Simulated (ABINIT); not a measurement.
**A GW run on BAs (F-43m) in ABINIT, with inputs changed**

A base run on BAs (F-43m), then changed inputs.

Calculated with ABINIT 10.8.3; PBE and many-body steps on it, plane waves.

## Step 1: The structure

Symmetry: F-43m, No. 216, cubic system. The conventional cell has a = 4.777 Å, b = 4.777 Å, c = 4.777 Å, α = 90.00°, β = 90.00°, γ = 90.00°. B has 4 As at 2.07 Å nearest. Nearest to As lie 4 B at 2.07 Å. Farther neighbours are not listed.

The cell and positions come from the Crystallography Open Database and are kept as given unless a step says otherwise.

## Step 2: Screening, 6×6×6 mesh, 86 bands, screening to 190.5 eV

This step: ABINIT 10.8.3; RPA screening on PBE, plane waves, norm-conserving pseudopotentials.

The RPA dielectric matrix is built and inverted for each q.

Input file run.abi:

```
acell 3*1.0 Angstrom
rprim 
  -0.000000000000 2.388500000000 2.388500000000
  2.388500000000 -0.000000000000 2.388500000000
  2.388500000000 2.388500000000 -0.000000000000
ntypat 2
znucl 5 33
natom 2
typat 1 2
xred 
  0.000000000000 0.000000000000 0.000000000000
  0.250000000000 0.250000000000 0.250000000000
pp_dirpath "pseudos"
pseudos "B.upf, As.upf"
ecut 44
ngkpt 6 6 6
nshiftk 1
shiftk 0 0 0
kptopt 1
chksymbreak 0
istwfk *1
occopt 1
irdwfk 1
optdriver 3
nband 86
ecuteps 7
inclvkb 2
awtr 1
symchi 1
indata_prefix "in"
outdata_prefix "out"
tmpdata_prefix "tmp"
```

The run is started by

```sh
> OMP_NUM_THREADS=1 mpirun -n 4 abinit run.abi > log
```

The log of the run:

```text
.Version 10.8.3 of ABINIT. v10.8.2 released Aug 2026.

 Symmetries : space group F-4 3 m (#216); Bravais cF (face-center cubic)
[... echo of the input left out ...]
== DATASET  1 ==================================================================
-   mpi_nproc: 4, omp_nthreads: 1 (-1 if OMP is not activated)

--- !DatasetInfo
iteration_state: {dtset: 1, }
dimensions: {natom: 2, nkpt: 16, mband: 86, nsppol: 1, nspinor: 1, nspden: 1, mpw: 2637, }
cutoff_energies: {ecut:  44.0, pawecutdg:  -1.0, }
electrons: {nelect:   2.60000000E+01, charge:   0.00000000E+00, occopt:   1.00000000E+00, tsmear:   1.00000000E-02, }

 SCREENING: Calculation of the susceptibility and dielectric matrices

 Based on a program developped by R.W. Godby, V. Olevano, G. Onida, and L. Reining.
 Incorporated in ABINIT by V. Olevano, G.-M. Rignanese, and M. Torrent.
.Using double precision arithmetic ; gwpc =  8

[... cell and pseudopotentials left out ...]
--------------------------------------------------------------------------------

 ==== K-mesh for the wavefunctions ====
 Number of points in the irreducible wedge :    16
[... list of points left out ...]
 Together with 24 symmetry operations and time-reversal symmetry
 yields   216 points in the full Brillouin Zone.

 ==== Q-mesh for the screening function ====
 Number of points in the irreducible wedge :    16
[... list of points left out ...]
 Together with 24 symmetry operations and time-reversal symmetry
 yields   216 points in the full Brillouin Zone.

 setmesh: FFT mesh size selected  =    27x   27x   27
          total number of points  =        19683

 vcoul_init : cutoff-mode = AUXILIARY_FUNCTION
 q-points for optical limit:   1
     1)      0.000010    0.000020    0.000030

- screening: taking advantage of time-reversal symmetry
- Maximum band index for partially occupied states nbvw = 13
- Remaining bands to be divided among processors   nbcw = 73
- Number of bands treated by each node ~18

 Number of electrons calculated from density =   26.0000; Expected =   26.0000
 average of density, n =  0.141374
 r_s =    1.1908
 omega_plasma =   36.2695 [eV]

 calculating chi0 at frequencies [eV] :
  1    0.000000E+00    0.000000E+00
  2    0.000000E+00    3.626946E+01

--------------------------------------------------------------------------------
  q-point number  1        q = ( 0.000000, 0.000000, 0.000000) [r.l.u.]
--------------------------------------------------------------------------------
[... chi0 elements left out ...]
 For q-point:  0.000010 0.000020 0.000030
  dielectric constant =  10.4997
  dielectric constant without local fields =  11.5049

  Average fulfillment of the sum rule on Im[epsilon] for q-point    1 :     43.70  [%]
[... wings left out ...]
  q-point number  2        q = ( 0.166667, 0.000000, 0.000000) [r.l.u.]
--------------------------------------------------------------------------------
[... chi0 elements left out ...]
  Average fulfillment of the sum rule on Im[epsilon] for q-point    2 :     52.75  [%]

 [... 14 further q-points ...]
```

Elapsed: 2.6 min, on 4 MPI ranks of Intel Xeon Platinum 8223CL at 3.00GHz (Skylake/Cascade Lake), shared host; peak memory 1.1 GiB; 10 min of CPU time.

Numbers from this step:

* ε∞ with local fields, on this mesh, along the program's q direction: 10.50
* the same without local fields: 11.50
* plasma frequency: 36.27 eV
* plane waves in the screening matrix: 169

Local fields lower ε∞ by 9 %.

## Step 3: Base

The self-energy is evaluated for the states that the input lists, and the levels follow from it, in one-shot runs by the linearised quasiparticle equation.

This step: G0W0 on PBE, plane waves, norm-conserving pseudopotentials.

Edit run.abi of step 2 so:

```diff
@@ -23,8 +23,17 @@
 irdwfk 1
-optdriver 3
+optdriver 4
 nband 86
+gwcalctyp 0
+ecutsigx 44
+symsigma 1
+nkptgw 2
+kptgw 
+  0.0000000000 0.0000000000 0.0000000000
+  0.3333333333 0.3333333333 0.0000000000
+bdgw 
+  11 16
+  12 15
 ecuteps 7
-inclvkb 2
-awtr 1
-symchi 1
+irdscr 1
+ppmodel 1
 indata_prefix "in"
```

The log of the run:

```text
.Version 10.8.3 of ABINIT. v10.8.2 released Aug 2026.

 Symmetries : space group F-4 3 m (#216); Bravais cF (face-center cubic)
[... echo of the input left out ...]
== DATASET  1 ==================================================================
-   mpi_nproc: 4, omp_nthreads: 1 (-1 if OMP is not activated)

--- !DatasetInfo
iteration_state: {dtset: 1, }
dimensions: {natom: 2, nkpt: 16, mband: 86, nsppol: 1, nspinor: 1, nspden: 1, mpw: 2637, }
cutoff_energies: {ecut:  44.0, pawecutdg:  -1.0, }
electrons: {nelect:   2.60000000E+01, charge:   0.00000000E+00, occopt:   1.00000000E+00, tsmear:   1.00000000E-02, }

 SIGMA: Calculation of the GW corrections

 Based on a program developped by R.W. Godby, V. Olevano, G. Onida, and L. Reining.
 Incorporated in ABINIT by V. Olevano, G.-M. Rignanese, and M. Torrent.
.Using double precision arithmetic ; gwpc =  8

[... cell and pseudopotentials left out ...]
--------------------------------------------------------------------------------

 ==== K-mesh for the wavefunctions ====
 Number of points in the irreducible wedge :    16
[... list of points left out ...]
 Together with 24 symmetry operations and time-reversal symmetry
 yields   216 points in the full Brillouin Zone.

 ==== Q-mesh for screening function ====
 Number of points in the irreducible wedge :    16
[... list of points left out ...]
 Together with 24 symmetry operations and time-reversal symmetry
 yields   216 points in the full Brillouin Zone.

 vcoul_init : cutoff-mode = AUXILIARY_FUNCTION
 q-points for optical limit:   1
     1)      0.000010    0.000020    0.000030
 setmesh: FFT mesh size selected  =    40x   40x   40
          total number of points  =        64000

 Number of electrons calculated from density =   26.0000; Expected =   26.0000
 average of density, n =  0.141374
 r_s =    1.1908
 omega_plasma =   36.2695 [eV]

 === KS Band Gaps ===
  >>>> For spin  1
   Minimum direct gap =   3.2894 [eV], located at k-point      :   0.0000  0.0000  0.0000
   Fundamental gap    =   1.2928 [eV], Top of valence bands at :   0.0000  0.0000  0.0000
                                       Bottom of conduction at :   0.3333  0.3333  0.0000
 SIGMA fundamental parameters:
 PLASMON POLE MODEL  1
 number of plane-waves for SigmaX                 2637
 number of plane-waves for SigmaC and W            169
 number of plane-waves for wavefunctions          2637
 number of bands                                    86
 number of independent spin polarizations            1
 number of spinorial components                      1
 number of k-points in IBZ                          16
 number of q-points in IBZ                          16
 number of symmetry operations                      24
 number of k-points in BZ                          216
 number of q-points in BZ                          216
 number of frequencies for dSigma/dE                 9
 frequency step for dSigma/dE [eV]                0.25
 number of omega for Sigma on real axis              0
 max omega for Sigma on real axis  [eV]           0.00
 zcut for avoiding poles [eV]                     0.10

 EPSILON^-1 parameters (SCR file):
 dimension of the eps^-1 matrix on file            169
 dimension of the eps^-1 matrix used               169
 number of plane-waves for wavefunctions          2637
 number of bands                                    86
 number of q-points in IBZ                          16
 number of frequencies                               2
 number of real frequencies                          1
 number of imag frequencies                          1

 matrix elements of self-energy operator (all in [eV])

 Perturbative Calculation

--- !SelfEnergy_ee
iteration_state: {dtset: 1, }
kpoint     : [   0.000,    0.000,    0.000, ]
spin       : 1
KS_gap     :    3.289
QP_gap     :    4.129
Delta_QP_KS:    0.840
data: !SigmaeeData |
     Band     E0 <VxcDFT>   SigX SigC(E0)      Z dSigC/dE  Sig(E)    E-E0       E
       11   7.999 -14.188 -15.543   0.776   0.807  -0.239 -14.655  -0.467   7.532
       12   7.999 -14.188 -15.543   0.776   0.807  -0.239 -14.655  -0.467   7.532
       13   7.999 -14.188 -15.543   0.776   0.807  -0.239 -14.655  -0.467   7.532
       14  11.288 -13.053  -8.369  -4.224   0.810  -0.235 -12.680   0.372  11.660
       15  11.288 -13.053  -8.369  -4.224   0.810  -0.235 -12.680   0.372  11.660
       16  11.288 -13.053  -8.369  -4.224   0.810  -0.235 -12.680   0.372  11.660

--- !SelfEnergy_ee
iteration_state: {dtset: 1, }
kpoint     : [   0.333,    0.333,    0.000, ]
spin       : 1
KS_gap     :    4.744
QP_gap     :    5.543
Delta_QP_KS:    0.799
data: !SigmaeeData |
     Band     E0 <VxcDFT>   SigX SigC(E0)      Z dSigC/dE  Sig(E)    E-E0       E
       12   4.547 -13.197 -16.027   1.960   0.796  -0.256 -13.890  -0.692   3.855
       13   4.547 -13.197 -16.027   1.960   0.796  -0.256 -13.890  -0.692   3.855
       14   9.292 -11.657  -7.564  -3.962   0.816  -0.225 -11.550   0.107   9.398
       15  11.154 -11.166  -6.440  -4.565   0.816  -0.226 -11.035   0.131  11.285

== END DATASET(S) ==============================================================
================================================================================

 -outvars: echo values of variables after computation  --------
           etotal      0.0000000000E+00
            nband          86
             nkpt          16
          spgroup         216
 [... the other variables as echoed above ...]

 Calculation completed.
```

The job ended after 17 s (4 MPI ranks; peak memory 0.95 GiB; 67 s of CPU time).

This step gave:

| Item | Value |
| --- | --- |
| G0W0 gap on the points computed | 1.866 eV |
| starting gap on the mesh | 1.293 eV |
| k of the valence top | 0, 0, 0 |
| k of the conduction bottom | 0.3333, 0.3333, 0 |
| Z at the valence top | 0.807 |
| Z at the conduction bottom | 0.816 |
| least direct G0W0 gap on the computed points | 4.128 eV |

The gap on the mesh goes from 1.29 eV to 1.87 eV, a correction of +0.57 eV.

## Step 4: Scissors in G

Edit run.abi of step 3 so:

```diff
@@ -38,2 +38,3 @@
 ppmodel 1
+mbpt_sciss 1.0 eV
 indata_prefix "in"
```

The log of the run:

```text
.Version 10.8.3 of ABINIT. v10.8.2 released Aug 2026.

 Symmetries : space group F-4 3 m (#216); Bravais cF (face-center cubic)
[... echo of the input left out ...]
== DATASET  1 ==================================================================
-   mpi_nproc: 4, omp_nthreads: 1 (-1 if OMP is not activated)

--- !DatasetInfo
iteration_state: {dtset: 1, }
dimensions: {natom: 2, nkpt: 16, mband: 86, nsppol: 1, nspinor: 1, nspden: 1, mpw: 2637, }
cutoff_energies: {ecut:  44.0, pawecutdg:  -1.0, }
electrons: {nelect:   2.60000000E+01, charge:   0.00000000E+00, occopt:   1.00000000E+00, tsmear:   1.00000000E-02, }

 SIGMA: Calculation of the GW corrections

 Based on a program developped by R.W. Godby, V. Olevano, G. Onida, and L. Reining.
 Incorporated in ABINIT by V. Olevano, G.-M. Rignanese, and M. Torrent.
.Using double precision arithmetic ; gwpc =  8

[... cell and pseudopotentials left out ...]
--------------------------------------------------------------------------------

 ==== K-mesh for the wavefunctions ====
 Number of points in the irreducible wedge :    16
[... list of points left out ...]
 Together with 24 symmetry operations and time-reversal symmetry
 yields   216 points in the full Brillouin Zone.

 ==== Q-mesh for screening function ====
 Number of points in the irreducible wedge :    16
[... list of points left out ...]
 Together with 24 symmetry operations and time-reversal symmetry
 yields   216 points in the full Brillouin Zone.

 vcoul_init : cutoff-mode = AUXILIARY_FUNCTION
 q-points for optical limit:   1
     1)      0.000010    0.000020    0.000030
 setmesh: FFT mesh size selected  =    40x   40x   40
          total number of points  =        64000

 Number of electrons calculated from density =   26.0000; Expected =   26.0000
[...]
max omega for Sigma on real axis  [eV]           0.00
 zcut for avoiding poles [eV]                     0.10
 scissor energy [eV]                              1.00

 EPSILON^-1 parameters (SCR file):
 dimension of the eps^-1 matrix on file            169
 dimension of the eps^-1 matrix used               169
 number of plane-waves for wavefunctions          2637
 number of bands                                    86
 number of q-points in IBZ                          16
 number of frequencies                               2
 number of real frequencies                          1
 number of imag frequencies                          1

 matrix elements of self-energy operator (all in [eV])

 Perturbative Calculation

--- !SelfEnergy_ee
iteration_state: {dtset: 1, }
kpoint     : [   0.000,    0.000,    0.000, ]
spin       : 1
KS_gap     :    3.289
QP_gap     :    4.221
Delta_QP_KS:    0.932
data: !SigmaeeData |
     Band     E0 <VxcDFT>   SigX SigC(E0)      Z dSigC/dE  Sig(E)    E-E0       E
       11   7.999 -14.188 -15.543   0.855   0.810  -0.235 -14.593  -0.405   7.594
       12   7.999 -14.188 -15.543   0.855   0.810  -0.235 -14.593  -0.405   7.594
       13   7.999 -14.188 -15.543   0.855   0.810  -0.235 -14.593  -0.405   7.594
[...]
--- !SelfEnergy_ee
iteration_state: {dtset: 1, }
kpoint     : [   0.333,    0.333,    0.000, ]
spin       : 1
KS_gap     :    4.744
QP_gap     :    5.643
Delta_QP_KS:    0.899
data: !SigmaeeData |
     Band     E0 <VxcDFT>   SigX SigC(E0)      Z dSigC/dE  Sig(E)    E-E0       E
[...]
14   9.292 -11.657  -7.564  -4.005   0.818  -0.222 -11.404   0.253   9.545
       15  11.154 -11.166  -6.440  -4.595   0.817  -0.224 -10.876   0.289  11.443

== END DATASET(S) ==============================================================
================================================================================

 -outvars: echo values of variables after computation  --------
           etotal      0.0000000000E+00
            nband          86
             nkpt          16
          spgroup         216
 [... the other variables as echoed above ...]

 Calculation completed.
```

Elapsed: 17 s, on 4 MPI ranks; peak memory 0.95 GiB.

This step gave:

```
G0W0 gap on the points computed              : 1.951 eV
starting gap on the mesh                     : 1.293 eV
k of the valence top                         : 0, 0, 0
k of the conduction bottom                   : 0.3333, 0.3333, 0
Z at the valence top                         : 0.81
Z at the conduction bottom                   : 0.818
least direct G0W0 gap on the computed points : 4.221 eV
```

## Step 5: No symmetry in the self-energy

Edit run.abi of step 4 so:

```diff
@@ -27,3 +27,3 @@
 ecutsigx 44
-symsigma 1
+symsigma 0
 nkptgw 2
@@ -38,3 +38,2 @@
 ppmodel 1
-mbpt_sciss 1.0 eV
 indata_prefix "in"
```

The log of the run:

```text
.Version 10.8.3 of ABINIT. v10.8.2 released Aug 2026.

 Symmetries : space group F-4 3 m (#216); Bravais cF (face-center cubic)
[... echo of the input left out ...]
== DATASET  1 ==================================================================
-   mpi_nproc: 4, omp_nthreads: 1 (-1 if OMP is not activated)

--- !DatasetInfo
iteration_state: {dtset: 1, }
dimensions: {natom: 2, nkpt: 16, mband: 86, nsppol: 1, nspinor: 1, nspden: 1, mpw: 2637, }
cutoff_energies: {ecut:  44.0, pawecutdg:  -1.0, }
[...]
Band     E0 <VxcDFT>   SigX SigC(E0)      Z dSigC/dE  Sig(E)    E-E0       E
[...]
14   9.292 -11.657  -7.564  -3.962   0.816  -0.225 -11.550   0.107   9.398
       15  11.154 -11.166  -6.440  -4.565   0.816  -0.226 -11.035   0.131  11.285

== END DATASET(S) ==============================================================
================================================================================

 -outvars: echo values of variables after computation  --------
           etotal      0.0000000000E+00
            nband          86
             nkpt          16
          spgroup         216
 [... the other variables as echoed above ...]

 Calculation completed.
```

Elapsed: 1.7 min, on 4 MPI ranks; peak memory 0.95 GiB.

This step gave:

```
G0W0 gap on the points computed              : 1.866 eV
starting gap on the mesh                     : 1.293 eV
k of the valence top                         : 0, 0, 0
k of the conduction bottom                   : 0.3333, 0.3333, 0
least direct G0W0 gap on the computed points : 4.128 eV
```

Against G0W0 in ABINIT (6×6×6 mesh, 86 bands, screening to 190.5 eV, Godby-Needs plasmon pole), the gap moves by +0.000 eV.

(Part 1 of 2 ends here.)

[Paths, hosts, dates, memory and timing lines, banners, echoed tables and standing remarks are left out of the program output.]

[Logs are printed without paths, hosts, clocks, repeated set-up lines and the standing remarks that a program may print on its own settings, such as how far it seeks lower states.]

[Runs of the session that timed out or met a known fault of the program may be left out.]

[Hosts, paths, dates, database ids (printed as entryN), source tags and the programs' standing remarks are cut or masked in the printed files.]

[G0W0 gaps are taken among the corrected bands and points alone; a level outside them can change the order at an edge.]

[Where the unnamed code stands beside ABINIT at settings called matched, ABINIT's density can come from a denser mesh and the files from another edition; pairs whose starting gaps differed by over 0.03 eV were left out, so agreement reads better than it is.]
